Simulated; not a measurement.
# Charge state 0 of Cl_Br in Na3BrO (Pm-3m), part 2 of 2

How does the lattice of Na3BrO (Pm-3m) respond to Cl_Br at charge 0, and which states lie at the filling edge? The model is a cell of 60 host atoms with 1 Br taken out and 1 Cl put in.

Plane-wave PAW DFT, PBEsol; relaxation and single points of a defect supercell.

So far: Set-up; Relaxing the atoms, PBEsol.

### Step 3. Levels and charges at this geometry

Level of this step: plane-wave PAW DFT, PBEsol; single point of a neutral defect supercell on the structure relaxed with PBEsol.

Defect states can disperse in a cell of this size, so the energy is taken again at a 2×2×2 shifted mesh, on the relaxed structure. This run also reports how far each state near the gap is spread.

The sampling is now a 2×2×2 shifted mesh.

File q0.point/input.yaml:

```yaml
crystal:
  checkpoint: "../q0.relax.run"
  host: checkpoint
basis:
  ecutwfc: 420
  xc_grid: 2
hamiltonian:
  xc: pbesol
kpoints:
  mp_grid: { grid: [2, 2, 2], shift: [0.5, 0.5, 0.5] }
scf:
  occupations: { method: fermi_dirac, width: 0.01 }
  max_iter: 60
output:
  forces: true
  eigenvalues: true
  charged_corrections:
    epsilon: 3.26
    static_epsilon: 9.4
    defect_position: [0.666667, 0.666667, 0.5]
  eigenstates: { localisation: true }
  populations: true
  band_densities: [{ bands: [v1, v1] }, { bands: [c1, c1] }]
  write_density: true
  write_potential: true
  volumetric_format: npy
checkpoint:
  read: "../q0.relax.run"
  write: "../q0.point.run"
  compress: false
  write_wavefunctions: false
  write_every: 100000
```

Command:

```
> dft run input.yaml --threads 4 --pin off --max-ram 7536MiB --backend cpu --events-out ev --progress --plain --runs-dir out
```

Numbers of over 12 decimals in the logs are rounded to 6 here.

The log of the run:

```text
[...]
crystal.checkpoint: the structure is that of <dir>, a `relax` run, at its step 4: its result, under pbesol at a charge of 0 e; 60 atoms read, 0 with a starting moment; crystal.structure_sha256 for this input is
[...]
Crystal: 60 atoms, lattice volume = 1124.429 Å³
Basis set: ecut = 420 eV, 22007 PW (Γ), exchange–correlation on 144×180×128 points (8 copies of the dense FFT grid, shifted against one another)
Bands: 300, of which v1, the nominal top of the filled ones, is band 240 counted from 1 (239 counted from 0)
Symmetry: 1 space group operations
[...]
k-points: 4 of 8 (time reversal used)
[...]
SCF iter   5: F=-91076.252175 eV  HF=-91076.252175 eV  |F-HF|=4.37e-10  |Δ(HF+E_count)|=   3.51e-7  Δρ=2.73e-6  dr2=7.52e-8  ethr=2.08e-11  ⟨swp⟩=10.5  Hψ=8228  notcnv=0
SCF 1 converged in 5 iterations: F = -91076.252175 eV  dr2 = 7.52e-8
[...]
SCF converged after 5 iterations
Free energy (F): -91076.252175 eV
[...]
Internal energy: -91076.252175 eV  (E = F + TS)
E sigma→0 (E₀):  -91076.252175 eV
Fermi energy:    4.732449 eV
[...]
--- Forces (eV/Å), atoms counted from 1 ---
  atom   1  Na     0.00161428    -0.00012562    -0.00055187
  atom   2  Na    -0.00057820     0.00223268    -0.00091402
  [... 21 atoms left out ...]
  atom  24  Na     0.00230927    -0.00466190     0.00083549
  [... 8 atoms left out ...]
  atom  33  Na     0.00188742     0.00158507    -0.00215914
  [... 1 atom left out ...]
  atom  35  Na     0.00115632     0.00143020     0.00284690
  [... 11 atoms left out ...]
  atom  47  Na    -0.00270374     0.00140909    -0.00351341
  atom  48  Na     0.00130518     0.00048632     0.00474026
  [... 1 atom left out ...]
  atom  50  Na    -0.00224001    -0.00264005     0.00055769
  atom  51  Na     0.00374756     0.00252058     0.00123403
  atom  52  Na     0.00290870     0.00011755     0.00166959
  atom  53  Na    -0.00038232     0.00137050    -0.00093930
  [... 3 atoms left out ...]
  atom  57  Cl    -0.00431395    -0.00336938    -0.00173425
  [... 3 atoms left out ...]
  max |Σ_I F_I| component: 6.47e-5 eV/Å
--- Band table (eV) ---
[...]
[... further k-points left out ...]
--- Löwdin populations: 60 sites ---
  site symbol       q [e]
     0     Na      8.3373
     1     Na      8.3375
  [... 21 atoms left out ...]
    23     Na      8.3310
  [... 8 atoms left out ...]
    32     Na      8.3310
  [... 1 atom left out ...]
    34     Na      8.3309
  [... 11 atoms left out ...]
    46     Na      8.3312
    47     Na      8.3310
  [... 1 atom left out ...]
    49     Na      8.3308
    50     Na      8.3310
    51     Na      8.3312
    52     Na      8.3310
  [... 3 atoms left out ...]
    56     Cl      7.6196
  [... 3 atoms left out ...]
  spilling = 0.004445 (of n_electrons = 480.000000)
--- Band densities, each state counted as filled ---
  window                                       electrons  max residual (eV)  cut levels
  bands: [v1, v1]                               2.000000             3.0e-9           0
  bands: [c1, c1]                               2.000000             2.0e-4           0
```

Run time: 99 s. Hardware: 4 threads of Arm Neoverse V1, shared host; peak memory 5.3 GiB.

Reading the cycles: dr2 is the Hartree energy of the density residual (eV), the measure of convergence; HF is the Harris–Foulkes estimate of the energy, which meets the free energy F at convergence.

Under PBEsol at a 2×2×2 shifted mesh the largest force component on this structure is 0.01 eV/Å.

From eigenstates.tsv, first k-point; energies on the run's zero. The participation number counts the atoms that a state is spread over, of 60; bands count from 0.

```
spin  band  energy (eV)  occupation  participation  largest share on  share
both   234        3.338        2.00           13.9               O60   0.12
both   235        3.341        2.00           14.1               O28   0.12
both   236        3.344        2.00           16.0               O29   0.10
both   237        3.352        2.00           17.0               O58   0.09
both   238        3.407        2.00           16.2               O13   0.09
both   239        3.412        2.00           16.6               O13   0.08
both   240        6.245        0.00           58.6              Cl57   0.02
both   241        6.794        0.00           58.3              Cl57   0.02
both   242        7.214        0.00           57.6              Cl57   0.02
both   243        7.485        0.00           55.4              Na38   0.02
both   244        7.882        0.00           56.0              Br10   0.02
```

Under PBEsol at the first k-point of a 2×2×2 shifted mesh, the highest filled state is spread over 17 of 60 atoms, and the lowest empty one, 2.83 eV above it, is spread over 59 of 60 atoms.

Valence electrons by atom (Löwdin), nearest atoms first, with the excess over far atoms of the same element, which can also hold differences between inequivalent host sites (the log counts sites from 0):

```
atom  distance from the centre (Å)  electrons  excess
Cl57                          0.01      7.620       -
Na24                          3.18      8.331  -0.006
Na48                          3.18      8.331  -0.006
Na50                          3.18      8.331  -0.006
Na33                          3.18      8.331  -0.006
Na53                          3.19      8.331  -0.006
Na51                          3.19      8.331  -0.006
Na47                          3.19      8.331  -0.006
```

Smooth density of the highest filled band in the bc plane at fractional x = 0.667, through the centre, with atoms of Na and Br and O and Cl within 0.45 Å of it.

Ten steps, logarithmic in the rise over the least value, from '0' (0.00 Å⁻³) to '9' (0.12 Å⁻³), each cell a mean:
```
000110011000000000000111011000000000
000000000000000000000010000000000000
000000000000110011100000000000110001
110000000001222133210000000001232122
310000000012456565310000000012466565
321000000012579996421000000013589996
321000000012478786321000000012478886
210000000012344243210000000012344344
100000000001121011100000000001111122
000000000000000000000000000000000000
000110011000000000000010010000000000
000121011100000000000011011000000000
000111011000000000000011011000000000
000010000000000000000000000000000000
100000000000111001100000000000110011
210000000001232122210000000001232133
310000000012467565310000000012466575
421000000012589996421000000013589996
321000000012478886321000000012478886
210000000001344344210000000012344343
100000000001111012100000000001121011
000000000000000000000000000000000000
000010011000000000000110011000000000
000121011000000000000121011100000000
```
Columns run along b (12.8 Å), rows up along c (9.1 Å). Atoms in or near the plane, at fractional coordinates: Na at (0.42, 0.00), Br at (0.17, 0.00), O at (0.42, 0.25), Na at (0.42, 0.50), Br at (0.17, 0.50), O at (0.42, 0.75), Na at (0.92, 0.00), Br at (0.67, 0.00), O at (0.92, 0.25), Na at (0.92, 0.50), Cl at (0.67, 0.50), O at (0.92, 0.75).

Smooth density of the lowest empty band in the bc plane at fractional x = 0.667, through the centre, with atoms of Na and Br and O and Cl within 0.45 Å of it.

Ten steps, logarithmic in the rise over the least value, from '0' (0.03 × 1e-2 Å⁻³) to '9' (2.57 × 1e-2 Å⁻³), each cell a mean:
```
442266665034424523441266665034424523
442146653134420013442046662134420013
443212321244321013443212321344321013
344332223443213322344432223443213322
234444444443137862234444444443147861
234444444443158983134555555443159972
234444444443148973234554445443158972
244433334443225641244443344443225641
343311112344321112344321113444321112
443125541234431013443114530244420013
442156664034422313442057763134422313
431365465034424643442266575034425633
431266665034423533442167774034424523
442146653134430013443036651234420013
443212321244321013444211211344321013
344332223443213322344433233444213321
234444444443137862244444444443147862
234444444443158983134555555443159973
234444444443148973234444445443158972
344433334443225641244443334443225641
343311112344321112344321112344321112
443125541234431013443125541234420013
442156664034422313442156764034422313
431365465034425633431365465124425633
```
Columns run along b (12.8 Å), rows up along c (9.1 Å). Atoms in or near the plane, at fractional coordinates: Na at (0.42, 0.00), Br at (0.17, 0.00), O at (0.42, 0.25), Na at (0.42, 0.50), Br at (0.17, 0.50), O at (0.42, 0.75), Na at (0.92, 0.00), Br at (0.67, 0.00), O at (0.92, 0.25), Na at (0.92, 0.50), Cl at (0.67, 0.50), O at (0.92, 0.75).

Valence density in the bc plane at fractional x = 0.667, through the centre, with atoms of Na and Br and O and Cl within 0.45 Å of it. It is the smooth field of the valence electrons, not physical close to the nuclei.

Values in e/Å³, 13 rows by 16 columns, each cell a mean:
```
 0  0  1  1  0  0  5  2  0  0  1  1  0  0  5  2
 0  0  0  0  0  0  0  0  0  0  0  0  0  0  0  0
 0  0  0  0  0  0  3  2  0  0  0  0  0  0  3  1
 0  0  0  0  0  0  4  2  0  0  0  0  0  0  4  2
 0  0  0  0  0  0  0  0  0  0  0  0  0  0  0  0
 0  0  1  1  0  0  3  1  0  0  1  1  0  0  3  1
 0  1  1  1  0  0 10  5  0  1  1  1  0  0 11  4
 0  0  1  1  0  0  1  0  0  0  1  1  0  0  1  0
 0  0  0  0  0  0  1  1  0  0  0  0  0  0  1  1
 0  0  0  0  0  0  5  3  0  0  0  0  0  0  5  2
 0  0  0  0  0  0  2  1  0  0  0  0  0  0  2  1
 0  0  1  0  0  0  0  0  0  0  1  0  0  0  0  0
 0  1  1  1  0  0  9  4  0  1  1  1  0  0  9  3
```
Columns run along b (12.8 Å), rows up along c (9.1 Å). Atoms in or near the plane, at fractional coordinates: Na at (0.42, 0.00), Br at (0.17, 0.00), O at (0.42, 0.25), Na at (0.42, 0.50), Br at (0.17, 0.50), O at (0.42, 0.75), Na at (0.92, 0.00), Br at (0.67, 0.00), O at (0.92, 0.25), Na at (0.92, 0.50), Cl at (0.67, 0.50), O at (0.92, 0.75).

### Step 4. Results

| Item | Value |
| --- | --- |
| charge | 0 |
| total moment | none, the run has no spin polarisation |
| energy gained in the first finished relaxation of this state as set up | 0.31 eV, from the randomly displaced start |
| largest displacement from the ideal sites | 0.03 Å |
| neighbours of Cl57 | Na 3.17, Na 3.18, Na 3.18, Na 3.18, Na 3.18, Na 3.19, Na 3.19, Na 3.19, Na 3.20, Na 3.20, Na 3.20, Na 3.20 Å |
| move of Cl57 off its site | 0.01 Å |
| highest filled state at the first k-point | spread over 17 of 60 atoms |
| lowest empty state at the first k-point | 2.83 eV above it, spread over 59 of 60 atoms |

What this shows: At charge 0 the cell relaxes by 0.31 eV from its start (a figure that depends in part on that start) in its first finished relaxation; after the last one (PBEsol) atoms stand up to 0.03 Å from the ideal sites; at the first k-point the highest filled state is spread over 17 of 60 atoms and the lowest empty one lies 2.83 eV above it. place-levels (PBEsol) holds charge 0 at 0 μB, and puts (+1/0) at 0.00 eV (with band filling) and (0/−1) at 1.98 eV (with band filling) above the valence top, with a gap of 1.94 eV. The energy fell by 0.309 eV from the randomly displaced start; against the sites as typed, Na24 ends farthest off, by 0.03 Å, once the mean shift is taken out. Limits: PBEsol makes the gap too small and tends to spread out bound carriers.

[Logs are printed without paths, hosts, clocks, repeated set-up lines and the standing remarks that a program may print on its own settings, such as how far it seeks lower states.]

[Hosts, paths, dates, database ids (printed as entryN), source tags and the programs' standing remarks are cut or masked in the printed files.]

[A defect's name tells the site on which it was built; relaxed atoms can leave that site.]

[For some hosts the program warned that the k-mesh of the response run may be too coarse for force constants and the static dielectric constant; such warnings are not shown here.]
